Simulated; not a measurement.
**Second-order optical response of BeSe**

Aim: the second-order susceptibility of BeSe, which has no centre of inversion. The cell comes from an older database entry, whose edges can differ from later determinations, mostly by under a per cent.

Calculated with an electronic-structure code; DFT, PBE, plane-wave PAW, default files, scalar-relativistic, independent-particle optical response without local fields.

The database entry behind the starting cell differs from later determinations by our own check (about 1.3 % short), so it need not match the best structure at ambient conditions.

**1. The starting structure**

Symmetry: F-43m, No. 216, cubic system. The conventional cell has a = 5.070 Å, b = 5.070 Å, c = 5.070 Å, α = 90.00°, β = 90.00°, γ = 90.00°. Nearest to Se lie 4 Be at 2.20 Å. Be has 4 Se at 2.20 Å nearest. Farther neighbours and most contacts between anions are not listed.

As a file:

```cif
data_structure
_symmetry_space_group_name_H-M 'P 1'
_symmetry_Int_Tables_number 1
_cell_length_a 3.5850
_cell_length_b 3.5850
_cell_length_c 3.5850
_cell_angle_alpha 60.000
_cell_angle_beta 60.000
_cell_angle_gamma 60.000
_cell_volume 32.58
loop_
_atom_site_label
_atom_site_type_symbol
_atom_site_fract_x
_atom_site_fract_y
_atom_site_fract_z
_atom_site_occupancy
Se1 Se 0.75000 0.75000 0.75000 1
Be2 Be 0.00000 0.00000 0.00000 1
```

**2. Ground state and bands**

First the ground state: is it a metal or has it a gap?

This step: DFT, PBE, plane-wave PAW, default files, scalar-relativistic, ground state.

input.yaml

```yaml
crystal:
  lattice:
    - [0.0, 2.535, 2.535]
    - [2.535, 0.0, 2.535]
    - [2.535, 2.535, 0.0]
  atoms:
    - { symbol: Se, position: [0.75, 0.75, 0.75] }
    - { symbol: Be, position: [0.0, 0.0, 0.0] }
kpoints:
  mp_grid: { grid: [8, 8, 8] }
  band_path:
    path:
      - [[0.0, 0.0, 0.0], [0.5, 0.0, 0.5], [0.5, 0.25, 0.75], [0.375, 0.375, 0.75], [0.0, 0.0, 0.0], [0.5, 0.5, 0.5], [0.625, 0.25, 0.625], [0.5, 0.25, 0.75], [0.5, 0.5, 0.5], [0.375, 0.375, 0.75]]
      - [[0.625, 0.25, 0.625], [0.5, 0.0, 0.5]]
    npoints: 6
scf:
  occupations: { method: fermi_dirac, width: 0.05 }
  n_extra_bands: 6
hamiltonian:
  xc: pbe
  pseudopotentials: { kind: paw }
output:
  forces: true
  stress: true
  populations: true
  write_bands: true
  write_density: true
  write_potential: true
  elf: true
  volumetric_format: npy
```

Launch:

```bash
$ dft run input.yaml --threads 4 --pin off --max-ram 8192MiB --backend cpu --events-out ev --progress --plain --runs-dir out
```

Numbers of over 12 decimals in the logs are rounded to 6 here.

Log:

```text
[...]
Crystal: 2 atoms, lattice volume = 32.581 Å³
Basis set: ecut = 420 eV, 609 PW (Γ), exchange–correlation on 48×48×48 points (8 copies of the dense FFT grid, shifted against one another)
Bands: 15, of which v1, the nominal top of the filled ones, is band 9 counted from 1 (8 counted from 0)
[...]
Space group: F-43m (ITA 216), of the structure as read, at distance tolerance 3.2e-5 Å
k-points: 29 of 512 (time reversal used)
[...]
preconditioner: auto → none  [insulator: Δε(μ)=2.533 eV  Ē_g=14.339 eV  σ=0.050 eV  W_gap=1.00  n_scr=8 (ndim 8)  ℏωp=18.4 eV  f_vac=0.008  D(μ)=0.00/eV (n_scr^D=0)  ε∞_Penn≈2.6]
[...]
SCF 1 converged in 6 iterations: F = -5563.403514 eV  dr2 = 1.76e-8
[...]
SCF converged after 6 iterations
Free energy (F): -5563.403514 eV
[...]
Fermi energy:    8.826974 eV
[...]
```

Run time: 1.1 s. Hardware: 4 threads of Arm Neoverse V1, shared host; peak memory 0.3 GiB.

This step gave:

| Item | Value |
| --- | --- |
| free energy | -5563.4035 eV |
| Fermi energy | 8.827 eV |
| gap by band count | 2.535 eV |
| electrons | 18 |
| symmetry operations | 24 |
| pressure | 5.363 GPa |
| gap on the k-mesh | 2.535 eV |
| volume | 32.58 Å³ |
| gap on the path | 2.535 eV |
| least direct gap on the path | 4.695 eV |

There is a gap, 2.54 eV on the path. The cell is left with a pressure of 5.4 GPa, as it stands unrelaxed at this level.

**3. Spectrum**

With the density converged, the vertical transitions are summed over the zone.

This step: DFT, PBE, plane-wave PAW, default files, scalar-relativistic, independent-particle optical response without local fields.

input.yaml, the sections that differ from step 2:

```yaml
kpoints:
  mp_grid: { grid: [8, 8, 8] }
scf:
  occupations: { method: fixed }
output:
  optics:
    e_range: [0, 20]
    de: 0.05
    sigma: 0.15
    nscf_kmesh: { grid: [10, 10, 10] }
    bands: { spectra_wanted_up_to: 20 }
# crystal, hamiltonian: as in step 2
```

Log:

```text
[...]
Crystal: 2 atoms, lattice volume = 32.581 Å³
Basis set: ecut = 420 eV, 609 PW (Γ)
Bands: 13, of which v1, the nominal top of the filled ones, is band 9 counted from 1 (8 counted from 0)
Symmetry: 24 space group operations
[...]
k-points: 29 of 512 (time reversal used)
[...]
SCF iter   1: F=—  HF=-5563.403468 eV  |F-HF|=—  |Δ(HF+E_count)|=         —  Δρ=5.00e-4  dr2=5.41e-5  ethr=1.77e-3  ⟨swp⟩=5.0  Hψ=1989  notcnv=0  defer=44
[...]
SCF iter   7: F=-5563.403486 eV  HF=-5563.403486 eV  |F-HF|=3.64e-12  |Δ(HF+E_count)|=  1.71e-10  Δρ=1.25e-7  dr2=7.51e-12  ethr=1.00e-12  ⟨swp⟩=3.1  Hψ=1635  notcnv=0
SCF 1 converged in 7 iterations: F = -5563.403486 eV  dr2 = 7.51e-12
[...]
NSCF: frozen V_eff on 47 k-points
[...]
output.optics: what the bands over the 27 summed would add to eps1, eps2 and the energy-loss function is held between a lower and an upper bound (6 Lanczos steps). eps1, eps2 and their loss function (loss_summed_bands) are given on every row as the summed bands alone make them. Along an axis, on a row where the two bounds hold the loss function to about 1 % of the greater of itself and 0.5 % of |1/eps|, its cell (loss_completed) is given, with the completed eps1 and eps2 that it is formed of (a cell that is left empty reads nan in the table and null in the record). The two bounds hold it so along every axis on all 401 rows up to 20.000 eV. [rest of the remark cut]
SCF converged after 7 iterations
Free energy (F): -5563.403486 eV
[...]
Internal energy: -5563.403486 eV  (E = F + TS)
E sigma→0 (E₀):  -5563.403486 eV
Fermi energy:    7.557423 eV
[...]
--- Band table (eV; the first three rows and the last of 29) ---
  k-point 0: bands = [... 5 lower, -6.5331, 7.5574, 7.5574, 7.5574, 12.2522, 12.5712, 12.5712, 12.5712]
  k-point 1: bands = [... 5 lower, -6.3695, 6.1921, 7.3309, 7.3309, 12.2837, 12.9413, 12.9413, 13.9371]
  k-point 2: bands = [... 5 lower, -5.9221, 4.0055, 6.8904, 6.8904, 12.1859, 13.5084, 13.5084, 16.1998]
  k-point 28: bands = [... 5 lower, -4.5381, 2.9728, 3.5209, 4.0552, 13.7535, 14.8454, 14.9483, 15.8374]
```

It took 6.6 s on 4 threads; peak memory 0.54 GiB.

Numbers from this step:

```
electronic dielectric constant ε∞, mean over x, y and z (by symmetry where fewer were run) : 6.523
absorption onset, first axis (α over 10⁴ cm⁻¹, or the direct gap if that lies higher)      : 4.695 eV
main peak of Im epsilon, first axis                                                        : 6.314 eV
least direct gap on the mesh                                                               : 4.695 eV
bands summed                                                                               : 27
spectra valid up to                                                                        : 31.02 eV
program's estimate of the k-sum error in Im epsilon                                        : 0.09 %
electrons in the f-sum                                                                     : 8.411
```

Im ε, any direction against photon energy; read off at these points:

| photon energy (eV) | Im ε, any direction |
| --- | --- |
| 4.00 | 0 |
| 4.50 | 0.0183 |
| 5.00 | 3.65 |
| 5.50 | 12.4 |
| 6.00 | 19.3 |
| 6.30 | 27.8 |
| 6.50 | 21.0 |
| 7.00 | 12.9 |
| 7.50 | 11.1 |
| 8.00 | 8 |
| 8.50 | 5.95 |
| 9.00 | 4.41 |
| 9.50 | 3.38 |
| 10.00 | 2.60 |
| 10.50 | 2.05 |
| 11.00 | 2.16 |
| 11.50 | 1.73 |
| 12.00 | 1.47 |
| 12.50 | 1.41 |
| 13.00 | 1.19 |
| 13.50 | 0.985 |
| 14.00 | 0.867 |
| 14.50 | 0.766 |
| 15.00 | 0.638 |
| 15.50 | 0.596 |
| 16.00 | 0.585 |
| 16.50 | 0.499 |
| 17.00 | 0.472 |
| 17.50 | 0.460 |
| 18.00 | 0.406 |
| 18.50 | 0.380 |
| 19.00 | 0.388 |
| 19.50 | 0.332 |
| 20.00 | 0.264 |

The Im ε, any direction has its highest peak at 6.3 eV. 

**4. Second-order susceptibility**

Perturbation theory gives the static χ(2) as a third derivative of the energy, with local fields and without empty bands; it vanishes with a centre of inversion.

This step: DFT, PBE, plane-wave PAW, default files, scalar-relativistic, static second-order response by perturbation theory.

input.yaml, the sections that differ from step 3:

```yaml
dielectric:
  raman: true
# crystal, kpoints, scf, hamiltonian: as in step 3
# output: removed
```

Log:

```text
[...]
Crystal: 2 atoms, lattice volume = 32.581 Å³
Basis set: ecut = 420 eV, 609 PW (Γ), exchange–correlation on 48×48×48 points (8 copies of the dense FFT grid, shifted against one another)
Bands: 13, of which v1, the nominal top of the filled ones, is band 9 counted from 1 (8 counted from 0)
[...]
k-points: 95 of 512 (irreducible under 4 space group operations, time reversal used)
[...]
SCF 1 converged in 7 iterations: F = -5563.403514 eV  dr2 = 1.18e-11
[...]
DFPT response loops at Γ: preconditioner auto → none (the input reference at scf.mixing.eps_inf says where Resta's filter doesn't serve); β = 0.50; Broyden in place of MSR1
[...]
Bands: 10, of which v1, the nominal top of the filled ones, is band 9 counted from 1 (8 counted from 0)
k-points: 110
[...]
SCF 1 converged in 5 iterations: F = -5563.402562 eV  dr2 = 9.14e-12
[...]
SCF converged after 7 iterations
Free energy (F): -5563.403514 eV
[...]
Fermi energy:    7.557389 eV
[...]
ε∞ (high-frequency dielectric tensor):
[...]
solved inside a basis spanned on kpoints, on 10×10×10 k-points transformed towards the longest dipole: ε∞ is read to err by 1.6e-2, Z* by 1.7e-2 e (field_mesh: kpoints solves on kpoints); Z* is corrected for what the basis lacks
[...]
```

Wall time 68 s (4 threads); peak memory 0.87 GiB.

Read-outs, printed or worked out from the files:

* largest chi(2) component at low energy: 5.116 pm/V

Static second-order susceptibility; symmetry ties some of these components together. Chi2, by row:

| component | χ(2) (pm/V) | d (pm/V) |
| --- | --- | --- |
| xyz | -5.12 | -2.56 |

**5. What came out**

```json
{
 "gap on the path": "2.54 eV",
 "least direct gap on the path": "4.69 eV",
 "electronic dielectric constant ε∞, mean over x, y and z (by symmetry where fewer were run) (independent particles)": "6.52",
 "absorption onset, first axis (α over 10⁴ cm⁻¹, or the direct gap if that lies higher)": "4.69 eV",
 "main peak of Im epsilon, first axis": "6.31 eV",
 "largest chi(2) component at low energy (second-order susceptibility)": "5.12 pm/V"
}
```

In words: The largest component at low energy is 5.12 pm/V. In the base spectrum excitons and phonon-assisted transitions are missing, and so are local fields; PBE gaps are as a rule too small, which pulls the onset down and ε∞ up. In the base run ε includes the program's bounded estimate of what the bands above those summed add.

[Logs are printed without paths, hosts, clocks, repeated set-up lines and the standing remarks that a program may print on its own settings, such as how far it seeks lower states.]

[Hosts, paths, dates, database ids (printed as entryN), source tags and the programs' standing remarks are cut or masked in the printed files.]
